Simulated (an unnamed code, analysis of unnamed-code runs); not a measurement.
# A hop of H in BaZrO3 (I4/mcm), charge +1

Aim: the barrier of one jump in BaZrO3 (I4/mcm) at charge +1: H transfer from O to O. The model is a cell of 80 host atoms with 1 H put in; H is the atom that moves.

Calculated with the unnamed code; plane-wave PAW DFT, PBEsol; nudged elastic band between two relaxed defect structures at fixed charge in a uniform background.

### 1. The starting structure

The cell holds 81 atoms: 16 Ba, 16 Zr, 48 O and 1 H. Cell: a = 11.823 Å, b = 11.823 Å, c = 11.823 Å, α = 120.2°, β = 120.2°, γ = 89.7°. It derives from BaZrO3 (space group I4/mcm). Nearest the centre at fractional (0.495, 0.375, 0.370): H81 at 0.49 Å, O47 at 1.40 Å, Zr73 at 1.48 Å, O9 at 1.56 Å, O15 at 2.56 Å, O76 at 2.56 Å, Ba1 at 2.56 Å, Ba42 at 2.56 Å. The cell carries charge +1.

The cell's shortest repeat is 11.8 Å.

### 2. Relaxation of the start point, charge +1

The ends come first: from an unrelaxed start the top is counted from too high an energy, and the barrier comes out too low. Small random displacements break the symmetry of the ideal sites, so that the defect can distort if it gains by it. The charge of +1 is set by the electron count, and a uniform background keeps the cell neutral.

Contents of qp1_c80k1s.start/input.yaml:

```yaml
crystal:
  lattice:
    - [-5.89717351, 5.89717351, 8.38025348]
    - [5.89717351, -5.89717351, 8.38025348]
    - [5.89717351, 5.89717351, -8.38025348]
  atoms:
    - { symbol: Ba, position: [0.375, 0.125, 0.25] }
    - { symbol: Ba, position: [0.125, 0.375, 0.25] }
    - { symbol: Zr, position: [0.0, 0.0, 0.0] }
    - { symbol: Zr, position: [0.25, 0.25, 0.0] }
    - { symbol: O, position: [0.375, 0.375, 0.0] }
    - { symbol: O, position: [0.125, 0.125, 0.0] }
    - { symbol: O, position: [0.11302673, 0.36302673, 0.47605345] }
    - { symbol: O, position: [0.38697327, 0.13697327, 0.02394655] }
    - { symbol: O, position: [0.36302673, 0.38697327, 0.25] }
    - { symbol: O, position: [0.13697327, 0.11302673, 0.25] }
    - { symbol: Ba, position: [0.375, 0.125, 0.75] }
    - { symbol: Ba, position: [0.125, 0.375, 0.75] }
    - { symbol: Zr, position: [0.0, 0.0, 0.5] }
    - { symbol: Zr, position: [0.25, 0.25, 0.5] }
    - { symbol: O, position: [0.375, 0.375, 0.5] }
    - { symbol: O, position: [0.125, 0.125, 0.5] }
    - { symbol: O, position: [0.11302673, 0.36302673, 0.97605345] }
    - { symbol: O, position: [0.38697327, 0.13697327, 0.52394655] }
    - { symbol: O, position: [0.36302673, 0.38697327, 0.75] }
    - { symbol: O, position: [0.13697327, 0.11302673, 0.75] }
    - { symbol: Ba, position: [0.375, 0.625, 0.25] }
    - { symbol: Ba, position: [0.125, 0.875, 0.25] }
    - { symbol: Zr, position: [0.0, 0.5, 0.0] }
    - { symbol: Zr, position: [0.25, 0.75, 0.0] }
    - { symbol: O, position: [0.375, 0.875, 0.0] }
    - { symbol: O, position: [0.125, 0.625, 0.0] }
    - { symbol: O, position: [0.11302673, 0.86302673, 0.47605345] }
    - { symbol: O, position: [0.38697327, 0.63697327, 0.02394655] }
    - { symbol: O, position: [0.36302673, 0.88697327, 0.25] }
    - { symbol: O, position: [0.13697327, 0.61302673, 0.25] }
    - { symbol: Ba, position: [0.375, 0.625, 0.75] }
    - { symbol: Ba, position: [0.125, 0.875, 0.75] }
    - { symbol: Zr, position: [0.0, 0.5, 0.5] }
    - { symbol: Zr, position: [0.25, 0.75, 0.5] }
    - { symbol: O, position: [0.375, 0.875, 0.5] }
    - { symbol: O, position: [0.125, 0.625, 0.5] }
    - { symbol: O, position: [0.11302673, 0.86302673, 0.97605345] }
    - { symbol: O, position: [0.38697327, 0.63697327, 0.52394655] }
    - { symbol: O, position: [0.36302673, 0.88697327, 0.75] }
    - { symbol: O, position: [0.13697327, 0.61302673, 0.75] }
    - { symbol: Ba, position: [0.875, 0.125, 0.25] }
    - { symbol: Ba, position: [0.625, 0.375, 0.25] }
    - { symbol: Zr, position: [0.5, 0.0, 0.0] }
    - { symbol: Zr, position: [0.75, 0.25, 0.0] }
    - { symbol: O, position: [0.875, 0.375, 0.0] }
    - { symbol: O, position: [0.625, 0.125, 0.0] }
    - { symbol: O, position: [0.61302673, 0.36302673, 0.47605345] }
    - { symbol: O, position: [0.88697327, 0.13697327, 0.02394655] }
    - { symbol: O, position: [0.86302673, 0.38697327, 0.25] }
    - { symbol: O, position: [0.63697327, 0.11302673, 0.25] }
    - { symbol: Ba, position: [0.875, 0.125, 0.75] }
    - { symbol: Ba, position: [0.625, 0.375, 0.75] }
    - { symbol: Zr, position: [0.5, 0.0, 0.5] }
    - { symbol: Zr, position: [0.75, 0.25, 0.5] }
    - { symbol: O, position: [0.875, 0.375, 0.5] }
    - { symbol: O, position: [0.625, 0.125, 0.5] }
    - { symbol: O, position: [0.61302673, 0.36302673, 0.97605345] }
    - { symbol: O, position: [0.88697327, 0.13697327, 0.52394655] }
    - { symbol: O, position: [0.86302673, 0.38697327, 0.75] }
    - { symbol: O, position: [0.63697327, 0.11302673, 0.75] }
    - { symbol: Ba, position: [0.875, 0.625, 0.25] }
    - { symbol: Ba, position: [0.625, 0.875, 0.25] }
    - { symbol: Zr, position: [0.5, 0.5, 0.0] }
    - { symbol: Zr, position: [0.75, 0.75, 0.0] }
    - { symbol: O, position: [0.875, 0.875, 0.0] }
    - { symbol: O, position: [0.625, 0.625, 0.0] }
    - { symbol: O, position: [0.61302673, 0.86302673, 0.47605345] }
    - { symbol: O, position: [0.88697327, 0.63697327, 0.02394655] }
    - { symbol: O, position: [0.86302673, 0.88697327, 0.25] }
    - { symbol: O, position: [0.63697327, 0.61302673, 0.25] }
    - { symbol: Ba, position: [0.875, 0.625, 0.75] }
    - { symbol: Ba, position: [0.625, 0.875, 0.75] }
    - { symbol: Zr, position: [0.5, 0.5, 0.5] }
    - { symbol: Zr, position: [0.75, 0.75, 0.5] }
    - { symbol: O, position: [0.875, 0.875, 0.5] }
    - { symbol: O, position: [0.625, 0.625, 0.5] }
    - { symbol: O, position: [0.61302673, 0.86302673, 0.97605345] }
    - { symbol: O, position: [0.88697327, 0.63697327, 0.52394655] }
    - { symbol: O, position: [0.86302673, 0.88697327, 0.75] }
    - { symbol: O, position: [0.63697327, 0.61302673, 0.75] }
    - { symbol: H, position: [0.535781, 0.373252, 0.409033] }
total_charge: 1
basis:
  ecutwfc: 420
  xc_grid: 2
hamiltonian:
  xc: pbesol
kpoints:
  mp_grid: { grid: [1, 1, 1], shift: [0.25, 0.25, 0.25] }
scf:
  occupations: { method: fixed }
  max_iter: 150
output:
  forces: true
relax:
  f_tol: 0.02
  max_steps: 70
  random_displacement: { amplitude: 0.03, seed: 5720 }
```

Run with:

```console
$ dft run input.yaml --threads 32 --pin off --max-ram 84787MiB --backend cuda --events-out ev --progress --plain --runs-dir out --max-vram 78GiB
```

Numbers of over 12 decimals in the logs are rounded to 6 here.

The log of the run:

```text
[... repeated set-up lines and file paths are left out, and long positions are rounded to six places ...]
The last accepted step is kept in <dir> (removed where the run ends without a failure and the disk answers)
Engine: dft, aarch64-unknown-linux-gnu
Pseudopotentials: kind: paw
Pseudopotential: Ba, paw, valence charge 10, recommended cutoff 420 eV (normal), Ba.paw
Pseudopotential: Zr, paw, valence charge 12, recommended cutoff 420 eV (normal), Zr.paw
Pseudopotential: O, paw, valence charge 6, recommended cutoff 420 eV (normal), O.paw
Pseudopotential: H, paw, valence charge 1, recommended cutoff 420 eV (normal), H.paw
Functional definition: PBEsol
  exchange = pbesol_x
  correlation = pbesol_c
[...]
Crystal: 81 atoms, lattice volume = 1165.749 Å³
Basis set: ecut = 420 eV, 22805 PW (Γ), exchange–correlation on 160×160×160 points (8 copies of the dense FFT grid, shifted against one another)
Bands: 401, of which v1, the nominal top of the filled ones, is band 320 counted from 1 (319 counted from 0)
Symmetry: 1 space group operations
k-points: 1
Non-local potential: Ba, projectors of the file, l = 0: 3, l = 1: 2, l = 2: 2, l = 3: 2
Non-local potential: Zr, projectors of the file, l = 0: 3, l = 1: 2, l = 2: 2, l = 3: 2
Non-local potential: O, projectors of the file, l = 0: 2, l = 1: 2, l = 2: 1
Non-local potential: H, projectors of the file, l = 0: 2, l = 1: 1
PAW form: soft (Blöchl's): semilocal exchange-correlation on the pseudo side does not see the compensation charge
PAW frozen core: Ba, regenerated for the run's functional, and the local potential with it (the file was generated under x = pbe(κ = 0.804, μ = 0.219515), c = pbe(β = 0.066725))
PAW frozen core: Zr, regenerated for the run's functional, and the local potential with it (the file was generated under x = pbe(κ = 0.804, μ = 0.219515), c = pbe(β = 0.066725))
PAW frozen core: O, regenerated for the run's functional, and the local potential with it (the file was generated under x = pbe(κ = 0.804, μ = 0.219515), c = pbe(β = 0.066725))
PAW one-centre angular grid: Ba, 194 points (default); XC on 64 Gauss nodes
PAW one-centre angular grid: Zr, 590 points (default); XC on 64 Gauss nodes
PAW one-centre angular grid: O, 110 points (default); XC on 64 Gauss nodes
PAW one-centre angular grid: H, 110 points (default); XC on 64 Gauss nodes
Initial density: superposition of atomic densities (neutral atoms scaled as one to the charged cell's electrons: chi_scale 0, normalization atom), corrected by the library's trained network
Initial wavefunctions: pseudopotential atomic-orbital guess
[...]
Functional: x = pbesol(κ = 0.804, μ = 0.123457), c = pbesol(β = 0.046)
SCF iter   1: F=—  HF=-186952.340562 eV  |F-HF|=—  |Δ(HF+E_count)|=         —  Δρ=1.46e-2  dr2=2.29e0  ethr=1.77e-3  ⟨swp⟩=5.0  Hψ=1337  notcnv=0  defer=77
preconditioner: auto → Resta (q_TF=auto, 2.469 Å⁻¹)  ε∞=3.8  [insulator: Δε(μ)=3.309 eV  Ē_g=16.131 eV  n_scr=306 (ndim 8)  ℏωp=26.8 eV  f_vac=0.000  ε∞_Penn≈3.8]
SCF iter   2: F=—  HF=-186951.832201 eV  |F-HF|=—  |Δ(HF+E_count)|=   5.08e-1  Δρ=5.01e-3  dr2=2.06e-1  ethr=3.58e-4  ⟨swp⟩=3.0  Hψ=670  notcnv=0  defer=79
[...]
SCF iter   7: F=-186951.785826 eV  HF=-186951.785829 eV  |F-HF|=3.00e-6  |Δ(HF+E_count)|=   6.78e-6  Δρ=2.72e-5  dr2=6.73e-6  ethr=1.56e-9  ⟨swp⟩=5.0  Hψ=1543  notcnv=0
SCF 1 converged in 7 iterations: F = -186951.785826 eV  dr2 = 6.73e-6
  greatest PAW one-centre occupation: 0.996 electrons in one spin orbital (limit 2), on the Zr atom at site 72 (counted from 0), in its partial waves of l = 0
relax step   1: F+E_penalty+E_count = -186951.78582576 eV  Δ(F+E_penalty+E_count) = +0.000e0 eV  max|allowed force component| = 1.138e1 eV/Å  Δτ_max = 0.0000 Å  (7 SCF iters, dr2 threshold 1.00e-5 eV, accepted)
[...]
SCF 2 converged in 7 iterations: F = -186954.422330 eV  dr2 = 1.57e-5
relax step   2: F+E_penalty+E_count = -186954.42232976 eV  Δ(F+E_penalty+E_count) = -2.637e0 eV  max|allowed force component| = 3.338e0 eV/Å  Δτ_max = 0.1954 Å  (7 SCF iters, dr2 threshold 1.00e-4 eV, accepted)
[...]
SCF 3 converged in 5 iterations: F = -186955.136896 eV  dr2 = 7.97e-5
[...]
SCF 4 converged in 5 iterations: F = -186955.338282 eV  dr2 = 3.51e-5
[...]
SCF 5 converged in 7 iterations: F = -186955.361416 eV  dr2 = 5.38e-7
[...]
SCF 6 converged in 6 iterations: F = -186955.373740 eV  dr2 = 1.26e-6
[...]
SCF 7 converged in 6 iterations: F = -186955.377772 eV  dr2 = 1.08e-6
[...]
SCF 8 converged in 6 iterations: F = -186955.378158 eV  dr2 = 1.99e-7
[...]
SCF 9 converged in 5 iterations: F = -186955.380238 eV  dr2 = 4.31e-6
[...]
SCF 10 converged in 6 iterations: F = -186955.380727 eV  dr2 = 7.23e-8
[...]
SCF converged after 6 iterations
[...]
- { symbol: O, position: [0.374690, 0.875547, 0.001460] }
    - { symbol: O, position: [0.123309, 0.623550, -0.002176] }
    - { symbol: O, position: [0.111903, 0.864449, 0.476535] }
    - { symbol: O, position: [0.383384, 0.634379, 0.018552] }
    - { symbol: O, position: [0.363387, 0.882420, 0.249564] }
    - { symbol: O, position: [0.135649, 0.614758, 0.250588] }
    - { symbol: Ba, position: [0.372103, 0.627789, 0.753787] }
    - { symbol: Ba, position: [0.123869, 0.875364, 0.750693] }
    - { symbol: Zr, position: [-0.000377, 0.500409, 0.500262] }
    - { symbol: Zr, position: [0.247166, 0.753608, 0.500950] }
    - { symbol: O, position: [0.374561, 0.876529, 0.501523] }
    - { symbol: O, position: [0.124830, 0.626767, 0.501527] }
    - { symbol: O, position: [0.116504, 0.867403, 0.983605] }
    - { symbol: O, position: [0.385937, 0.641783, 0.527892] }
    - { symbol: O, position: [0.361806, 0.889404, 0.751394] }
    - { symbol: O, position: [0.133663, 0.615969, 0.749975] }
    - { symbol: Ba, position: [0.875960, 0.125323, 0.249130] }
    - { symbol: Ba, position: [0.632011, 0.380490, 0.241743] }
    - { symbol: Zr, position: [0.500268, 0.001561, 0.002005] }
    - { symbol: Zr, position: [0.750397, 0.250494, -0.000945] }
    - { symbol: O, position: [0.874087, 0.374354, -0.002161] }
    - { symbol: O, position: [0.625732, 0.126577, 0.001450] }
    - { symbol: O, position: [0.602904, 0.356102, 0.459172] }
    - { symbol: O, position: [0.884007, 0.135003, 0.018557] }
    - { symbol: O, position: [0.866948, 0.385987, 0.249565] }
    - { symbol: O, position: [0.639547, 0.111758, 0.251454] }
    - { symbol: Ba, position: [0.876665, 0.124580, 0.752755] }
    - { symbol: Ba, position: [0.623058, 0.374194, 0.750300] }
    - { symbol: Zr, position: [0.499673, 0.000460, 0.500257] }
    - { symbol: Zr, position: [0.755274, 0.244255, 0.499703] }
    - { symbol: O, position: [0.872563, 0.375333, 0.498980] }
    - { symbol: O, position: [0.623458, 0.126233, 0.498962] }
    - { symbol: O, position: [0.616013, 0.366909, 0.983616] }
    - { symbol: O, position: [0.889360, 0.139140, 0.528673] }
    - { symbol: O, position: [0.856532, 0.389918, 0.746649] }
    - { symbol: O, position: [0.633815, 0.116126, 0.749972] }
    - { symbol: Ba, position: [0.874662, 0.626126, 0.249960] }
    - { symbol: Ba, position: [0.623629, 0.873015, 0.249136] }
    - { symbol: Zr, position: [0.499295, 0.501074, -0.000509] }
    - { symbol: Zr, position: [0.749942, 0.750947, 0.001065] }
    - { symbol: O, position: [0.873471, 0.875162, -0.000889] }
    - { symbol: O, position: [0.623800, 0.625447, -0.000866] }
    - { symbol: O, position: [0.614771, 0.866376, 0.480726] }
    - { symbol: O, position: [0.887831, 0.638890, 0.026896] }
    - { symbol: O, position: [0.862597, 0.888124, 0.250900] }
    - { symbol: O, position: [0.634150, 0.617219, 0.250229] }
    - { symbol: Ba, position: [0.875905, 0.627058, 0.750291] }
    - { symbol: Ba, position: [0.625823, 0.881508, 0.753781] }
    - { symbol: Zr, position: [0.494986, 0.513537, 0.508695] }
    - { symbol: Zr, position: [0.749104, 0.751020, 0.500668] }
    - { symbol: O, position: [0.875017, 0.876726, 0.501547] }
    - { symbol: O, position: [0.624457, 0.628456, 0.503982] }
    - { symbol: O, position: [0.611257, 0.861610, 0.973081] }
    - { symbol: O, position: [0.881982, 0.633497, 0.517143] }
    - { symbol: O, position: [0.866060, 0.886135, 0.750645] }
    - { symbol: O, position: [0.640800, 0.608246, 0.749253] }
    - { symbol: H, position: [0.526366, 0.321912, 0.348442] }
```

Elapsed: 8.4 s, on 1 × NVIDIA GB200 with 32 threads of Arm Neoverse V2, shared host; peak memory 1.5 GiB; 33 s of CPU time.

Step by step:

```
step  energy less that of the first step (eV)  largest force component (eV/Å)
   1                                   0.0000                         11.3808
   2                                  -2.6365                          3.3379
   3                                  -3.3511                          1.1383
   4                                  -3.5525                          0.2837
   5                                  -3.5756                          0.2418
   6                                  -3.5879                          0.0965
   7                                  -3.5919                          0.1183
   8                                  -3.5923                          0.1133
   9                                  -3.5944                          0.0470
  10                                  -3.5949                          0.0087
```

The atoms that moved most (Å, from the sites as typed, ahead of the random displacement, the mean shift of all atoms taken out):

| atom | dx | dy | dz | length |
| --- | --- | --- | --- | --- |
| H81 | -0.607 | -0.105 | 0.000 | 0.616 |
| Ba42 | -0.060 | -0.034 | 0.175 | 0.189 |
| Ba1 | -0.059 | -0.034 | -0.176 | 0.189 |
| Zr73 | 0.159 | -0.053 | 0.000 | 0.167 |
| O47 | -0.083 | -0.113 | 0.000 | 0.140 |
| O9 | -0.035 | 0.116 | 0.000 | 0.121 |
| Zr54 | -0.069 | 0.069 | 0.000 | 0.097 |
| O59 | 0.034 | -0.070 | 0.000 | 0.078 |

Neighbours of H81 at the end:

```csv
atom,distance (Å)
O47,0.989
O9,1.960
Zr73,2.290
Ba42,2.470
Ba1,2.470
O8,2.686
O50,2.815
Zr54,2.851
```

Numbers from this step:

```yaml
free_energy: -186955.3807 eV
r_m_s_move_of_the_farther_half_of_the_atoms: 0.02866 Å
largest_move_from_the_ideal_geometry_of_this_structure_a_common_shift_of_the_far_atoms_taken_out: 0.6244 Å
```

The relaxation gained 3.595 eV and ended with a largest force component of 0.0087 eV/Å.

[end of part 1 of 2]

[Logs are printed without paths, hosts, clocks, repeated set-up lines and the standing remarks that a program may print on its own settings, such as how far it seeks lower states.]

[Hosts, paths, dates, database ids (printed as entryN), source tags and the programs' standing remarks are cut or masked in the printed files.]
